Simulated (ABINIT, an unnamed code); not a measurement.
# SnS2 (Berndtite-2T): G0W0 with ABINIT, start to end, part 2 of 3

How does a plane-wave GW calculation on SnS2 (Berndtite-2T) run from the first input to the gap?

ABINIT 10.8.3; PBEsol and many-body steps on it, plane waves. Known limits of the many-body steps: not at the basis limit; no spin-orbit coupling; coarse k mesh.

So far. Step 2 (Ground state): The gap is indirect, with the least direct gap 0.49 eV higher.

The database entry behind the starting cell differs from later determinations by our own check (c about 0.5 % short), so it need not match the best structure at ambient conditions.

## Step 3: Bands along the symmetry lines

Level of this step: DFT, PBEsol, plane waves, norm-conserving pseudopotentials (ABINIT).

Levels along a band path, at the cheap level, show where the edges lie and whether the meshes to come will hold them.

Input file run.abi:

```
acell 3*1.0 Angstrom
rprim 
  3.639000000016 -0.000000000004 0.000000000000
  -1.819500000005 3.151466444388 0.000000000000
  0.000000000000 0.000000000000 5.868000000000
ntypat 2
znucl 50 16
natom 3
typat 1 2 2
xred 
  0.000000000000 0.000000000000 0.000000000000
  0.333333333333 0.666666666667 0.250000000000
  0.666666666667 0.333333333333 0.750000000000
pp_dirpath "pseudos"
pseudos "Sn.upf, S.upf"
ecut 38
iscf -2
irdden 1
kptopt 0
nkpt 75
kpt 
  0.00000000 0.00000000 0.00000000
  0.06250000 0.00000000 0.00000000
  0.12500000 0.00000000 0.00000000
  0.18750000 0.00000000 0.00000000
  0.25000000 0.00000000 0.00000000
  0.31250000 0.00000000 0.00000000
  0.37500000 0.00000000 0.00000000
  0.43750000 0.00000000 0.00000000
  0.50000000 0.00000000 0.00000000
  0.47916667 0.04166667 0.00000000
  0.45833333 0.08333333 0.00000000
  0.43750000 0.12500000 0.00000000
  0.41666666 0.16666666 0.00000000
  0.39583333 0.20833333 0.00000000
  0.37500000 0.25000000 0.00000000
  0.35416666 0.29166666 0.00000000
  0.33333333 0.33333333 0.00000000
  0.29166666 0.29166666 0.00000000
  0.25000000 0.25000000 0.00000000
  0.20833333 0.20833333 0.00000000
  0.16666666 0.16666666 0.00000000
  0.12500000 0.12500000 0.00000000
  0.08333333 0.08333333 0.00000000
  0.04166667 0.04166667 0.00000000
  0.00000000 0.00000000 0.00000000
  0.00000000 0.00000000 0.06250000
  0.00000000 0.00000000 0.12500000
  0.00000000 0.00000000 0.18750000
  0.00000000 0.00000000 0.25000000
  0.00000000 0.00000000 0.31250000
  0.00000000 0.00000000 0.37500000
  0.00000000 0.00000000 0.43750000
  0.00000000 0.00000000 0.50000000
  0.06250000 0.00000000 0.50000000
  0.12500000 0.00000000 0.50000000
  0.18750000 0.00000000 0.50000000
  0.25000000 0.00000000 0.50000000
  0.31250000 0.00000000 0.50000000
  0.37500000 0.00000000 0.50000000
  0.43750000 0.00000000 0.50000000
  0.50000000 0.00000000 0.50000000
  0.47916667 0.04166667 0.50000000
  0.45833333 0.08333333 0.50000000
  0.43750000 0.12500000 0.50000000
  0.41666666 0.16666666 0.50000000
  0.39583333 0.20833333 0.50000000
  0.37500000 0.25000000 0.50000000
  0.35416666 0.29166666 0.50000000
  0.33333333 0.33333333 0.50000000
  0.29166666 0.29166666 0.50000000
  0.25000000 0.25000000 0.50000000
  0.20833333 0.20833333 0.50000000
  0.16666666 0.16666666 0.50000000
  0.12500000 0.12500000 0.50000000
  0.08333333 0.08333333 0.50000000
  0.04166667 0.04166667 0.50000000
  0.00000000 0.00000000 0.50000000
  0.50000000 0.00000000 0.50000000
  0.50000000 0.00000000 0.43750000
  0.50000000 0.00000000 0.37500000
  0.50000000 0.00000000 0.31250000
  0.50000000 0.00000000 0.25000000
  0.50000000 0.00000000 0.18750000
  0.50000000 0.00000000 0.12500000
  0.50000000 0.00000000 0.06250000
  0.50000000 0.00000000 0.00000000
  0.33333333 0.33333333 0.50000000
  0.33333333 0.33333333 0.43750000
  0.33333333 0.33333333 0.37500000
  0.33333333 0.33333333 0.31250000
  0.33333333 0.33333333 0.25000000
  0.33333333 0.33333333 0.18750000
  0.33333333 0.33333333 0.12500000
  0.33333333 0.33333333 0.06250000
  0.33333333 0.33333333 0.00000000
istwfk *1
nband 24
nbdbuf 2
tolwfr 1e-08
nstep 40
prtwf 0
prtvol 0
indata_prefix "in"
outdata_prefix "out"
tmpdata_prefix "tmp"
```

Command:

```sh
> OMP_NUM_THREADS=1 mpirun -n 4 abinit run.abi > log
```

Numbers of over 12 decimals in the logs are rounded to 6 here.

Output:

```text
.Version 10.8.3 of ABINIT. v10.8.2 released Aug 2026.

 Symmetries : space group P-3 m 1 (#164); Bravais hP (primitive hexag.)
[... echo of the input left out ...]
== DATASET  1 ==================================================================
-   mpi_nproc: 4, omp_nthreads: 1 (-1 if OMP is not activated)

--- !DatasetInfo
iteration_state: {dtset: 1, }
dimensions: {natom: 3, nkpt: 75, mband: 24, nsppol: 1, nspinor: 1, nspden: 1, mpw: 5155, }
cutoff_energies: {ecut:  38.0, pawecutdg:  -1.0, }
electrons: {nelect:   3.40000000E+01, charge:   0.00000000E+00, occopt:   1.00000000E+00, tsmear:   1.00000000E-02, }

 Real(R)+Recip(G) space primitive vectors, cartesian coordinates (Bohr,Bohr^-1):
 R(1)=  6.8767134  0.0000000  0.0000000  G(1)=  0.1454183  0.0839573  0.0000000
 R(2)= -3.4383567  5.9554085  0.0000000  G(2)=  0.0000000  0.1679146  0.0000000
 R(3)=  0.0000000  0.0000000 11.0889129  G(3)=  0.0000000  0.0000000  0.0901802
 Unit cell volume ucvol=  4.5413131E+02 bohr^3
 Angles (23,13,12)=  9.00000000E+01  9.00000000E+01  1.20000000E+02 degrees

 getcut: wavevector=  0.0000  0.0000  0.0000  ngfft=  40  40  64
         ecut(hartree)=     38.000   => boxcut(ratio)=   2.07986

--- Pseudopotential description ------------------------------------------------
- Sn Generated using ONCVPSP code by D. R. Hamann
- 50.00000  22.00000  180301                  znucl, zion, pspdat
12 -116133 2 -1 1628                          pspcod,pspxc,lmax,lloc,mmax
     nproj     2     2     2
  pspatm : epsatm=   27.40034533
         --- l  ekb(1:nproj) -->
             0    9.713037   -0.634809
             1    4.010174   -0.276233
             2   -2.400688   -0.611864
 pspatm: atomic psp has been read  and splines computed

- S Generated using ONCVPSP code by D. R. Hamann
- 16.00000   6.00000  180301                  znucl, zion, pspdat
12 -116133 2 -1 1146                          pspcod,pspxc,lmax,lloc,mmax
     nproj     2     2     2
  pspatm : epsatm=    8.71840686
         --- l  ekb(1:nproj) -->
[...]
pspatm: atomic psp has been read  and splines computed

--------------------------------------------------------------------------------

================================================================================
 prteigrs : about to open file out_EIG
 Non-SCF case, kpt    1 (  0.00000  0.00000  0.00000), residuals and eigenvalues=
  6.10E-09  4.07E-09  7.73E-09  3.08E-09  2.90E-09  8.75E-09  5.76E-09  2.23E-09
  4.29E-09  3.64E-09  8.33E-09  6.92E-09  2.96E-09  5.47E-09  4.97E-09  7.57E-09
  4.16E-09  4.82E-09  2.33E-09  3.22E-09  6.72E-09  7.75E-09  9.57E-09  5.24E-07
 -4.5558E+00 -2.9322E+00 -2.9322E+00 -2.9320E+00 -5.9191E-01 -5.9191E-01
 -5.9014E-01 -5.8910E-01 -5.8910E-01 -3.3419E-01 -2.5602E-01 -3.3605E-02
  1.5271E-01  1.5271E-01  1.6299E-01  1.6299E-01  1.7728E-01  2.4561E-01
[...]
Non-SCF case, kpt    2 (  0.06250  0.00000  0.00000), residuals and eigenvalues=
[...]
Non-SCF case, kpt    3 (  0.12500  0.00000  0.00000), residuals and eigenvalues=
[...]
Non-SCF case, kpt   74 (  0.33333  0.33333  0.06250), residuals and eigenvalues=
[...]
Non-SCF case, kpt   75 (  0.33333  0.33333  0.00000), residuals and eigenvalues=
[...]
4.3000E-02  4.3000E-02  5.6014E-02  1.2330E-01  1.2330E-01  2.4893E-01
  4.3134E-01  4.3134E-01  4.5954E-01  4.6089E-01  5.0041E-01  5.0041E-01

--- !ResultsGS
iteration_state: {dtset: 1, }
comment   : Summary of ground state results
lattice_vectors:
- [  6.8767134,  -0.0000000,   0.0000000, ]
- [ -3.4383567,   5.9554085,   0.0000000, ]
- [  0.0000000,   0.0000000,  11.0889129, ]
lattice_lengths: [   6.87671,    6.87671,   11.08891, ]
lattice_angles: [ 90.000,  90.000, 120.000, ] # degrees, (23, 13, 12)
lattice_volume:   4.5413131E+02
convergence: {deltae:  0.000E+00, res2:  0.000E+00, residm:  9.983E-09, diffor:  0.000E+00, }
etotal    :  -2.43499498E+02
entropy   :   0.00000000E+00
fermie    :   1.77283195E-01
cartesian_stress_tensor: null
pressure_GPa: null
xred      :
- [  0.0000E+00,   0.0000E+00,   0.0000E+00, Sn]
- [  3.3333E-01,   6.6667E-01,   2.5000E-01,  S]
- [  6.6667E-01,   3.3333E-01,   7.5000E-01,  S]
cartesian_forces: null
force_length_stats: {min: null, max: null, mean: null, }

 Integrated electronic density in atomic spheres:
 ------------------------------------------------
 Atom  Sphere_radius  Integrated_density
[...]
================================================================================

 ----iterations are completed or convergence reached----

 Mean square residual over all n,k,spin=   49.949E-10; max=  99.833E-10
 reduced coordinates (array xred) for    3 atoms
[...]
0.333333333333      0.666666666667      0.250000000000
       0.666666666667      0.333333333333      0.750000000000

 cartesian coordinates (angstrom) at end:
    1      0.000000     0.000000     0.000000
    2      2e-12     2.100978     1.467000
    3      1.819500     1.050489     4.401000
 length scales=  1.889726125908  1.889726125908  1.889726125908 bohr
              =  1.000000000000  1.000000000000  1.000000000000 angstroms
 prteigrs : about to open file out_EIG
 Eigenvalues (hartree) for nkpt=  75  k points:
 kpt#   1, nband= 24, wtk=  1.00000, kpt=  0.0000  0.0000  0.0000 (reduced coord)
[...]
kpt#   2, nband= 24, wtk=  1.00000, kpt=  0.0625  0.0000  0.0000 (reduced coord)
[...]
kpt#   3, nband= 24, wtk=  1.00000, kpt=  0.1250  0.0000  0.0000 (reduced coord)
[...]
kpt#  74, nband= 24, wtk=  1.00000, kpt=  0.3333  0.3333  0.0625 (reduced coord)
[...]
kpt#  75, nband= 24, wtk=  1.00000, kpt=  0.3333  0.3333  0.0000 (reduced coord)
[...]
-0.58811   -0.24005   -0.24005   -0.09147    0.04300    0.04300    0.05601    0.12330
   0.12330    0.24893    0.43134    0.43134    0.45954    0.46089    0.50041    0.50041

== END DATASET(S) ==============================================================
================================================================================

 -outvars: echo values of variables after computation  --------
            nband          24
             nkpt          75
          spgroup         164
 [... the other variables as echoed above ...]

 Calculation completed.
```

Numbers from this step:

```yaml
gap: 1.322 eV
k_of_the_valence_top: 0.0417, 0.0417, 0
k_of_the_conduction_bottom: 0.5, 0, 0.3125
least_direct_gap: 1.859 eV
```

The gap is 1.322 eV, −0.044 eV from the run before at this level.

Electronic bands along the path, in eV, zero at the top of the highest filled band:

```csv
point,band 14,band 15,band 16,band 17,band 18,band 19,band 20,band 21
Γ,-0.68,-0.40,-0.40,-0.01,1.85,3.50,5.33,5.33
halfway,-2.25,-1.93,-0.21,-0.17,2.53,4.57,6.08,6.20
M,-2.82,-2.63,-1.10,-0.32,1.63,4.33,5.76,6.03
halfway,-3.28,-2.78,-1.24,-1.15,2.03,5.70,5.92,6.67
K,-3.66,-3.31,-1.48,-1.48,1.94,6.91,6.91,7.67
halfway,-3.39,-1.34,-1.22,-0.17,2.73,5.61,5.66,6.36
Γ,-0.68,-0.40,-0.40,-0.01,1.85,3.50,5.33,5.33
halfway,-0.73,-0.73,-0.32,-0.32,2.57,3.54,5.19,5.19
A,-0.77,-0.77,-0.26,-0.26,3.05,3.58,5.06,5.06
halfway,-1.78,-1.67,-1.37,-0.43,2.27,5.02,6.17,6.33
L,-2.46,-1.87,-0.78,-0.68,1.40,4.55,5.40,6.22
halfway,-3.54,-2.66,-0.60,-0.42,2.30,5.07,5.81,6.18
H,-4.19,-3.70,-0.38,-0.38,3.02,5.24,5.24,6.99
halfway,-2.69,-1.81,-0.90,-0.80,2.71,5.24,6.25,6.33
A,-0.77,-0.77,-0.26,-0.26,3.05,3.58,5.06,5.06
jump to L,-2.46,-1.87,-0.78,-0.68,1.40,4.55,5.40,6.22
halfway,-2.55,-2.43,-0.76,-0.50,1.36,4.42,6.10,6.42
M,-2.82,-2.63,-1.10,-0.32,1.63,4.33,5.76,6.03
jump to H,-4.19,-3.70,-0.38,-0.38,3.02,5.24,5.24,6.99
halfway,-3.96,-3.51,-0.92,-0.92,2.45,6.00,6.00,7.34
K,-3.66,-3.31,-1.48,-1.48,1.94,6.91,6.91,7.67
```

## Step 4: Empty states on the mesh, 3×3×2 mesh, 237 bands

The sums over transitions need many empty states on a uniform mesh; this step solves for them.

Input file run.abi:

```
acell 3*1.0 Angstrom
rprim 
  3.639000000016 -0.000000000004 0.000000000000
  -1.819500000005 3.151466444388 0.000000000000
  0.000000000000 0.000000000000 5.868000000000
ntypat 2
znucl 50 16
natom 3
typat 1 2 2
xred 
  0.000000000000 0.000000000000 0.000000000000
  0.333333333333 0.666666666667 0.250000000000
  0.666666666667 0.333333333333 0.750000000000
pp_dirpath "pseudos"
pseudos "Sn.upf, S.upf"
ecut 38
ngkpt 3 3 2
nshiftk 1
shiftk 0 0 0
kptopt 1
chksymbreak 0
iscf -2
irdden 1
istwfk *1
nband 237
nbdbuf 20
tolwfr 1e-09
nstep 60
prtvol 0
indata_prefix "in"
outdata_prefix "out"
tmpdata_prefix "tmp"
```

Output:

```text
.Version 10.8.3 of ABINIT. v10.8.2 released Aug 2026.

 Symmetries : space group P-3 m 1 (#164); Bravais hP (primitive hexag.)
[... echo of the input left out ...]
== DATASET  1 ==================================================================
-   mpi_nproc: 4, omp_nthreads: 1 (-1 if OMP is not activated)

--- !DatasetInfo
iteration_state: {dtset: 1, }
dimensions: {natom: 3, nkpt: 6, mband: 237, nsppol: 1, nspinor: 1, nspden: 1, mpw: 5155, }
cutoff_energies: {ecut:  38.0, pawecutdg:  -1.0, }
electrons: {nelect:   3.40000000E+01, charge:   0.00000000E+00, occopt:   1.00000000E+00, tsmear:   1.00000000E-02, }

 Real(R)+Recip(G) space primitive vectors, cartesian coordinates (Bohr,Bohr^-1):
 R(1)=  6.8767134  0.0000000  0.0000000  G(1)=  0.1454183  0.0839573  0.0000000
 R(2)= -3.4383567  5.9554085  0.0000000  G(2)=  0.0000000  0.1679146  0.0000000
 R(3)=  0.0000000  0.0000000 11.0889129  G(3)=  0.0000000  0.0000000  0.0901802
 Unit cell volume ucvol=  4.5413131E+02 bohr^3
 Angles (23,13,12)=  9.00000000E+01  9.00000000E+01  1.20000000E+02 degrees

 getcut: wavevector=  0.0000  0.0000  0.0000  ngfft=  40  40  64
         ecut(hartree)=     38.000   => boxcut(ratio)=   2.07986

--- Pseudopotential description ------------------------------------------------
- Sn Generated using ONCVPSP code by D. R. Hamann
- 50.00000  22.00000  180301                  znucl, zion, pspdat
12 -116133 2 -1 1628                          pspcod,pspxc,lmax,lloc,mmax
     nproj     2     2     2
  pspatm : epsatm=   27.40034533
         --- l  ekb(1:nproj) -->
             0    9.713037   -0.634809
             1    4.010174   -0.276233
             2   -2.400688   -0.611864
 pspatm: atomic psp has been read  and splines computed

- S Generated using ONCVPSP code by D. R. Hamann
- 16.00000   6.00000  180301                  znucl, zion, pspdat
12 -116133 2 -1 1146                          pspcod,pspxc,lmax,lloc,mmax
     nproj     2     2     2
  pspatm : epsatm=    8.71840686
         --- l  ekb(1:nproj) -->
[...]
pspatm: atomic psp has been read  and splines computed

--------------------------------------------------------------------------------

================================================================================
 prteigrs : about to open file out_EIG
 Non-SCF case, kpt    1 (  0.00000  0.00000  0.00000), residuals and eigenvalues=
  4.61E-10  3.55E-10  3.69E-10  4.60E-10  4.78E-10  9.18E-10  5.28E-10  3.58E-10
  4.34E-10  1.47E-10  1.79E-10  2.73E-10  1.77E-10  3.32E-10  1.49E-10  2.53E-10
  2.13E-10  2.88E-10  1.62E-10  1.46E-10  2.66E-10  2.60E-10  1.60E-10  3.68E-10
[...]
1.45E-06  1.04E-05  4.98E-05  1.15E-04  1.52E-04
 -4.5558E+00 -2.9322E+00 -2.9322E+00 -2.9320E+00 -5.9191E-01 -5.9191E-01
 -5.9014E-01 -5.8910E-01 -5.8910E-01 -3.3419E-01 -2.5602E-01 -3.3605E-02
  1.5271E-01  1.5271E-01  1.6299E-01  1.6299E-01  1.7728E-01  2.4561E-01
[...]
4.3330E+00  4.3330E+00  4.3336E+00  4.3336E+00  4.3568E+00  4.3568E+00
  4.3568E+00  4.3570E+00  4.3688E+00  4.3688E+00  4.3725E+00  4.3891E+00
[...]
prteigrs : prtvol=0 or 1, do not print more k-points.

--- !ResultsGS
iteration_state: {dtset: 1, }
comment   : Summary of ground state results
lattice_vectors:
- [  6.8767134,  -0.0000000,   0.0000000, ]
- [ -3.4383567,   5.9554085,   0.0000000, ]
- [  0.0000000,   0.0000000,  11.0889129, ]
lattice_lengths: [   6.87671,    6.87671,   11.08891, ]
lattice_angles: [ 90.000,  90.000, 120.000, ] # degrees, (23, 13, 12)
lattice_volume:   4.5413131E+02
convergence: {deltae:  0.000E+00, res2:  0.000E+00, residm:  9.865E-10, diffor:  0.000E+00, }
etotal    :  -2.43499498E+02
entropy   :   0.00000000E+00
fermie    :   1.77283195E-01
cartesian_stress_tensor: null
pressure_GPa: null
xred      :
- [  0.0000E+00,   0.0000E+00,   0.0000E+00, Sn]
- [  3.3333E-01,   6.6667E-01,   2.5000E-01,  S]
- [  6.6667E-01,   3.3333E-01,   7.5000E-01,  S]
cartesian_forces: null
force_length_stats: {min: null, max: null, mean: null, }

 Integrated electronic density in atomic spheres:
 ------------------------------------------------
 Atom  Sphere_radius  Integrated_density
[...]
================================================================================

 ----iterations are completed or convergence reached----

 Mean square residual over all n,k,spin=   37.921E-11; max=  98.654E-11
 reduced coordinates (array xred) for    3 atoms
[...]
0.333333333333      0.666666666667      0.250000000000
       0.666666666667      0.333333333333      0.750000000000

 cartesian coordinates (angstrom) at end:
    1      0.000000     0.000000     0.000000
    2      2e-12     2.100978     1.467000
    3      1.819500     1.050489     4.401000
 length scales=  1.889726125908  1.889726125908  1.889726125908 bohr
              =  1.000000000000  1.000000000000  1.000000000000 angstroms
 prteigrs : about to open file out_EIG
 Eigenvalues (hartree) for nkpt=   6  k points:
 kpt#   1, nband=237, wtk=  0.05556, kpt=  0.0000  0.0000  0.0000 (reduced coord)
[...]
4.26023    4.26332    4.26332    4.28207    4.30076    4.30280    4.33303    4.33303
   4.33358    4.33358    4.35681    4.35684    4.35685    4.35697    4.36883    4.36883
   4.37253    4.38914    4.41586    4.41729    4.42065
 prteigrs : prtvol=0 or 1, do not print more k-points.

== END DATASET(S) ==============================================================
================================================================================

 -outvars: echo values of variables after computation  --------
            nband         237
             nkpt           6
          spgroup         164
 [... the other variables as echoed above ...]

 Calculation completed.
```

Numbers from this step:

```yaml
gap: 1.819 eV
k_of_the_valence_top: 0, 0, 0
k_of_the_conduction_bottom: 0.3333, 0, 0.5
least_direct_gap: 1.859 eV
k_points_computed: 6
lowest_point_of_the_top_converged_band_above_the_valence_top: 109.3558 eV
```

On this mesh the gap is 1.819 eV. The earlier step found 1.366 eV, so this mesh misses an edge.

(Continued in part 3 of 3.)

[Paths, hosts, dates, memory and timing lines, banners, echoed tables and standing remarks are left out of the program output.]

[Logs are printed without paths, hosts, clocks, repeated set-up lines and the standing remarks that a program may print on its own settings, such as how far it seeks lower states.]

[Runs of the session that timed out or met a known fault of the program may be left out.]

[Hosts, paths, dates, database ids (printed as entryN), source tags and the programs' standing remarks are cut or masked in the printed files.]

[G0W0 gaps are taken among the corrected bands and points alone; a level outside them can change the order at an edge.]

[Where the unnamed code stands beside ABINIT at settings called matched, ABINIT's density can come from a denser mesh and the files from another edition; pairs whose starting gaps differed by over 0.03 eV were left out, so agreement reads better than it is.]
